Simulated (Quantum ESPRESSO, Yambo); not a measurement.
# BN (R3m): G0W0 with Yambo, start to end, part 3 of 3

How does a plane-wave GW calculation on BN (R3m) run from the first input to the gap?

Quantum ESPRESSO 7.5 and Yambo 5.3.0; LDA and many-body steps on it, plane waves. Known limits of the many-body steps: not at the basis limit; coarse k mesh.

So far. Step 3 (Bands along the symmetry lines): The gap is 4.076 eV, −0.018 eV from the run before at this level. Step 4 (Empty states on the mesh, 4×4×4 mesh, 45 bands): On this mesh the gap is 4.679 eV. The earlier step found 4.093 eV, so this mesh misses an edge.

### 6. Screening and self-energy, 4×4×4 mesh, 45 bands, screening to 129.3 eV

G0W0 replaces the xc potential by the self-energy, built once from these orbitals. Only a window of levels is corrected, while the sums run over the empty bands that the input names.

This step: G0W0 on LDA, plane waves, norm-conserving pseudopotentials.

File gw1.in:

```
HF_and_locXC
gw0
dyson
ppa
em1d
rim_cut
RandQpts= 1000000
RandGvec= 1 RL
EXXRLvcs= 72 Ry
VXCRLvcs= 288 Ry
Chimod= "HARTREE"
% BndsRnXp
 1 | 45 |
%
NGsBlkXp= 9.5 Ry
% LongDrXp
 1 | 1 | 1 |
%
% GbndRnge
 1 | 45 |
%
DysSolver= "n"
ExtendOut
PPAPntXp= 27.21138 eV
% QPkrange
 1 | 13 | 2 | 8 |
%
```

The run is started by

```sh
$ OMP_NUM_THREADS=1 mpirun -n 4 yambo -F gw1.in -J gw1 -C gw1 > gw1.log
```

The program printed:

```text
 Yambo, version 5.3.0

 [02] CORE Variables Setup
 =========================

  [... cell, symmetries and grids as in the set-up ...]

  [02.05] Energies & Occupations
  ==============================

  [X] === General ===
  [X] Electronic Temperature                        :  0.000000  0.000000 [eV K]
  [X] Bosonic    Temperature                        :  0.000000  0.000000 [eV K]
  [X] Finite Temperature mode                       : no
  [X] El. density                                   :  0.43741E+24 [cm-3]
  [X] Fermi Level                                   :  3.721718 [eV]

  [X] === Gaps and Widths ===
  [X] Conduction Band Min                           :  4.679371 [eV]
  [X] Valence Band Max                              :  0.000000 [eV]
  [X] Filled Bands                                  :   4
  [X] Empty Bands                                   :    5   45
  [X] Direct Gap                                    :  5.325791 [eV]
  [X] Direct Gap localized at k                     :   7
  [X] Indirect Gap                                  :  4.679371 [eV]
  [X] Indirect Gap between kpts                     :   6   7
  [X] Last valence band width                       :  2.413248 [eV]
  [X] 1st conduction band width                     :  5.676041 [eV]

 [03] Transferred momenta grid and indexing
 ==========================================

 IBZ Q-points                                      :  13
 BZ  Q-points                                      :   64

 K/Q-points units:
 rlu = crystal or reduced units; cc = cartesian coordinates; iku = interal k-units

 Q [ 1]         [rlu]:  0.000000  0.000000  0.000000
 Q [ 2]         [rlu]:  0.64057E-17  0.64057E-17  0.25000
 Q [ 3]         [rlu]: -0.12811E-16 -0.12811E-16 -0.50000
 Q [ 4]         [rlu]:  0.84702E-16  0.25000      0.25000
 Q [ 5]         [rlu]: -0.66385E-17  0.25000      0.50000
 Q [ 6]         [rlu]:  0.59239E-16  0.25000     -0.25000
 Q [ 7]         [rlu]: -0.16860E-15 -0.50000     -0.50000
 Q [ 8]         [rlu]:  0.250000  0.250000  0.250000
 Q [ 9]         [rlu]:  0.250000  0.250000  0.500000
 Q [10]         [rlu]:  0.250000  0.250000 -0.250000
 Q [11]         [rlu]:  0.250000  0.500000  0.500000
 Q [12]         [rlu]:  0.250000  0.500000  0.750000
 Q [13]         [rlu]: -0.500000 -0.500000 -0.500000

 [04] Coloumb potential Random Integration (RIM)
 ===============================================

  [04.01] RIM initialization
  ==========================

  * Diagonal components only detected *

  8 x (sBL volume)        :  0.251221 [a.u.]
  sBZ random points       :  1000000
  Points outside the sBZ  :   7997110
  RL volume               :  2.009765 [a.u.]
  Integrated volume       :  2.010491 [a.u.]

  [04.02] RIM integrals
  =====================

  Gamma point sphere radius             :  0.114455 [a.u.]
  Points outside the sphere             :   799563
  [Int_sBZ(q=0) 1/q^2]*(Vol_sBZ)^(-1/3) =:  7.599137
                                 should be <:  7.795600

  Summary of Coulomb integrals for non-metallic bands |Q|[au] RIM/Bare

  Q [1] 0.100000E-4 0.974798 * Q [8] 0.246441 0.884042
  Q [2] 0.392282 1.105526 * Q [4] 0.417288 1.083101
  Q [13] 0.492882 0.971772 * Q [9] 0.505081 1.026828
  Q [11] 0.561997 1.014400 * Q [6] 0.664387 1.038243
  Q [5] 0.708621 1.027952 * Q [10] 0.771554 1.027383
  Q [3] 0.784564 1.025088 * Q [12] 0.827251 1.012480
  Q [7] 0.834576 1.018479

 [05] Dipoles
 ============

  [05.01] Setup: observables and procedures
  =========================================

 [06] Dynamic Dielectric Matrix (PPA)
 ====================================

 [WR./gw1//ndb.pp]---------------------------------------------------------------
  Brillouin Zone Q/K grids (IBZ/BZ)                :   13   64   13   64
  RL vectors                                       :  1837 [WF]
  Coulomb cutoff potential                         : none
  Electronic Temperature                           :  0.000000 [K]
  Bosonic    Temperature                           :  0.000000 [K]
  PPA    diel. fun.  energies                      : Slater exchange(X)+Perdew & Wang(C)
  wavefunctions                                    : Slater exchange(X)+Perdew & Wang(C)
  Global Gauge                                     : length
  X matrix size                                    :   85
  X band range                                     :    1   45
  X e/h energy range                               : -1.000000 -1.000000 [eV]
  X Time ordering                                  : R
  X Hxc Kernel                                     : HARTREE
  X Drude frequency                                :  0.000000  0.000000
  X poles                                          :  100.0000 [o/o]
  RL vectors in the sum                            :  1837
  [r,Vnl] included                                 : yes
  Field direction                                  :  0.577350E-5  0.577350E-5  0.577350E-5
  BZ energy Double Grid                            : no
  BZ energy DbGd points                            : 0
  BZ Q point size factor                           : -1.000000
  X Optical Averaged directions                    : none

 [07] Local Exchange-Correlation + Non-Local Fock
 ================================================

 [VXC] Plane waves :  10205
 [EXS] Plane waves :  1271

 QP @ state[ 1 ] K range:   1  13
 QP @ state[ 1 ] b range:   2   8

 [xc] Functional : Slater exchange(X)+Perdew & Wang(C)
 [xc] LIBXC used to calculate xc functional
  PP Number of Atomic Species                      :  2
  NLCC RL compoments                               :  10205
  PP Number of Atomic Species                      :  2
  NLCC RL compoments                               :  10205

 [xc] E_xc :  -3.644301 [Ha]
      E_xc :  -7.288601 [Ry]

  Local XC kind (lXC) : Slater exchange(X)+Perdew & Wang(C)
  Non-Local XC kind (nlXC) : Hartree-Fock

  Corrections @ K [1] :  [eV]
 <2|nlXC|2> = -19.32056 -0.25987E-17 <2|lXC|2> = -14.43737 -0.37763E-15
 <3|nlXC|3> = -22.74420 -0.13799E-16 <3|lXC|3> = -18.22217 -0.75527E-15
 <4|nlXC|4> = -22.74420  0.45495E-17 <4|lXC|4> = -18.22217 -0.37763E-15
 <5|nlXC|5> = -4.351644 -0.17387E-18 <5|lXC|5> = -9.001118 -0.18882E-15
 <6|nlXC|6> = -7.386587 -0.16722E-17 <6|lXC|6> = -14.38442 -0.94408E-16
 <7|nlXC|7> = -7.386587  0.42135E-17 <7|lXC|7> = -14.38442  0.18882E-15
 <8|nlXC|8> = -6.346217  0.32323E-17 <8|lXC|8> = -15.10692 -0.18882E-15

  Corrections @ K [2] :  [eV]
 <2|nlXC|2> = -22.52141  0.16335E-16 <2|lXC|2> = -16.82417 -0.28323E-15
 <3|nlXC|3> = -22.56503 -0.51310E-17 <3|lXC|3> = -17.60564  0.18882E-15
 <4|nlXC|4> = -18.95175  0.35591E-16 <4|lXC|4> = -14.68644  0.000000
[...]
Corrections @ K [3] :  [eV]
[...]
Corrections @ K [4] :  [eV]
[...]
Corrections @ K [5] :  [eV]
[...]
[... 7 further k-points ...]
  Corrections @ K [13] :  [eV]
[...]
<4|nlXC|4> = -22.73307  0.10978E-16 <4|lXC|4> = -18.20352  0.18882E-15
 <5|nlXC|5> = -6.964250 -0.23977E-17 <5|lXC|5> = -13.60240 -0.23602E-16
 <6|nlXC|6> = -7.357503 -0.28356E-18 <6|lXC|6> = -14.32314  0.94408E-16
 <7|nlXC|7> = -7.357503 -0.10962E-17 <7|lXC|7> = -14.32314 -0.47204E-16
 <8|nlXC|8> = -7.281339  0.12002E-17 <8|lXC|8> = -14.39997  0.18882E-15

  [07.01] Hartree-Fock occupations report
  =======================================

  [Hartree-Fock] === General ===
  [Hartree-Fock] Electronic Temperature             :  0.000000  0.000000 [eV K]
  [Hartree-Fock] Bosonic    Temperature             :  0.000000  0.000000 [eV K]
  [Hartree-Fock] Finite Temperature mode            : no
  [Hartree-Fock] El. density                        :  0.43741E+24 [cm-3]
  [Hartree-Fock] Fermi Level                        :  3.721718 [eV]

  [Hartree-Fock] === Gaps and Widths ===
  [Hartree-Fock] Conduction Band Min                :  9.718977 [eV]
  [Hartree-Fock] Valence Band Max                   : -3.352502 [eV]
  [Hartree-Fock] Filled Bands                       :   4
  [Hartree-Fock] Empty Bands                        :    5   45
  [Hartree-Fock] Direct Gap                         :  14.03459 [eV]
  [Hartree-Fock] Direct Gap localized at k          :   7
  [Hartree-Fock] Indirect Gap                       :  13.07148 [eV]
  [Hartree-Fock] Indirect Gap between kpts          :   6   7
  [Hartree-Fock] Last valence band width            :  4.033392 [eV]
  [Hartree-Fock] 1st conduction band width          :  7.274582 [eV]

 [08] Dyson equation: Newton solver
 ==================================

  [08.01] G0W0 (W PPA)
  ====================

  [  GW  ] Bands range     :    1   45
  [GW/PPA] G damping       :  0.100000 [eV]

  QP @ state[ 1 ] K range:   1  13
  QP @ state[ 1 ] b range:   2   8

   Sc/G bands                                       :    1   45
   Sc/G damping                                     :  0.100000 ev
   Sc bands terminator                              : no
   Sx RL components                                 :  1271

   QP @ state[ 1 ] K range                          :   1  13
   QP @ state[ 1 ] b range                          :   2   8
   GF energies kind                                 : Slater exchange(X)+Perdew & Wang(C)
   GF WF`s kind                                     : Slater exchange(X)+Perdew & Wang(C)
   Xs energies kind                                 : Slater exchange(X)+Perdew & Wang(C)
   Xs WF`s kind                                     : Slater exchange(X)+Perdew & Wang(C)

 [11] Game Over & Game summary
```

Numbers from this step:

| Property | Result |
| --- | --- |
| G0W0 gap on the mesh | 6.402 eV |
| starting gap on the mesh | 4.679 eV |
| k of the valence top | 0, 0.25, -0.25 |
| k of the conduction bottom | 0, -0.5, -0.5 |
| least direct G0W0 gap on the computed points | 7.187 eV |
| Z at the valence top | 0.8062 |
| Z at the conduction bottom | 0.8392 |

The gap on the mesh goes from 4.68 eV to 6.40 eV, a correction of +1.72 eV. The start differs from the 4.09 eV found before because the two sample other k points.

Limits: finite bands, cutoff and mesh; coarse k mesh. v1 is the top filled band, c1 the lowest empty one. Levels before and after the correction, in eV, zero at the valence-band top of each column:

```csv
,conduction bottom,valence top
Kohn-Sham,4.68,0.00
G0W0,6.40,0.00
```

```
                       level  energy (eV)
Kohn-Sham  (0 0.25 -0.25) v3       -7.024
Kohn-Sham  (0 0.25 -0.25) v2       -5.253
Kohn-Sham  (0 0.25 -0.25) v1        0.000
Kohn-Sham  (0 0.25 -0.25) c1        6.314
Kohn-Sham  (0 0.25 -0.25) c2       10.714
Kohn-Sham  (0 0.25 -0.25) c3       14.263
Kohn-Sham  (0 0.25 -0.25) c4       15.117
Kohn-Sham   (0 -0.5 -0.5) v3       -8.224
Kohn-Sham   (0 -0.5 -0.5) v2       -3.610
Kohn-Sham   (0 -0.5 -0.5) v1       -0.646
Kohn-Sham   (0 -0.5 -0.5) c1        4.679
Kohn-Sham   (0 -0.5 -0.5) c2       10.528
Kohn-Sham   (0 -0.5 -0.5) c3       14.440
Kohn-Sham   (0 -0.5 -0.5) c4       17.752
     G0W0  (0 0.25 -0.25) v3       -7.798
     G0W0  (0 0.25 -0.25) v2       -5.953
     G0W0  (0 0.25 -0.25) v1        0.000
     G0W0  (0 0.25 -0.25) c1        8.200
     G0W0  (0 0.25 -0.25) c2       12.470
     G0W0  (0 0.25 -0.25) c3       16.127
     G0W0  (0 0.25 -0.25) c4       17.515
     G0W0   (0 -0.5 -0.5) v3       -9.138
     G0W0   (0 -0.5 -0.5) v2       -4.084
     G0W0   (0 -0.5 -0.5) v1       -0.785
     G0W0   (0 -0.5 -0.5) c1        6.402
     G0W0   (0 -0.5 -0.5) c2       12.576
     G0W0   (0 -0.5 -0.5) c3       16.448
     G0W0   (0 -0.5 -0.5) c4       19.600
```

### 7. Where the time went

Times are wall times on the hardware named with each run, good to a factor of about two.

```
                          step   time  memory (GiB)
                  ground state  6.7 s          0.21
bands along the symmetry lines  2.1 s          0.18
      empty states on the mesh  2.3 s           0.2
```

### 8. What came out

| Item | Value |
| --- | --- |
| LDA gap | 4.08 eV, indirect |
| G0W0 gap on the mesh | 6.40 eV |
| G0W0 gap over the zone (rigid shift) | 5.80 eV |
| GW settings | 4×4×4 mesh, 45 bands, screening to 129.3 eV, Godby-Needs plasmon pole |
| known limits | not at the basis limit; coarse k mesh |

**Reading.** G0W0 moves the gap on the mesh from 4.68 eV to 6.40 eV (+1.72 eV), with Z of 0.81 and 0.84 at the edges. The mesh misses the band edges by 0.60 eV in all; a rigid shift gives 5.80 eV for the zone. The dearest step here is «screening and self-energy». Bands and cutoff are finite, so the gap is not at the basis limit. The miss can reach some tenths of an eV and take either sign; the mesh is an error of its own. A denser mesh or path gives a starting gap of 4.08 eV: the GW mesh misses a band edge, so its gaps are not the fundamental one. The 4×4×4 mesh is coarse for this cell, which bears on the long-range parts of exchange and screening.

[Paths, hosts, dates, memory and timing lines, banners, echoed tables and standing remarks are left out of the program output.]

[Logs are printed without paths, hosts, clocks, repeated set-up lines and the standing remarks that a program may print on its own settings, such as how far it seeks lower states.]

[Runs of the session that timed out or met a known fault of the program may be left out.]

[Hosts, paths, dates, database ids (printed as entryN), source tags and the programs' standing remarks are cut or masked in the printed files.]
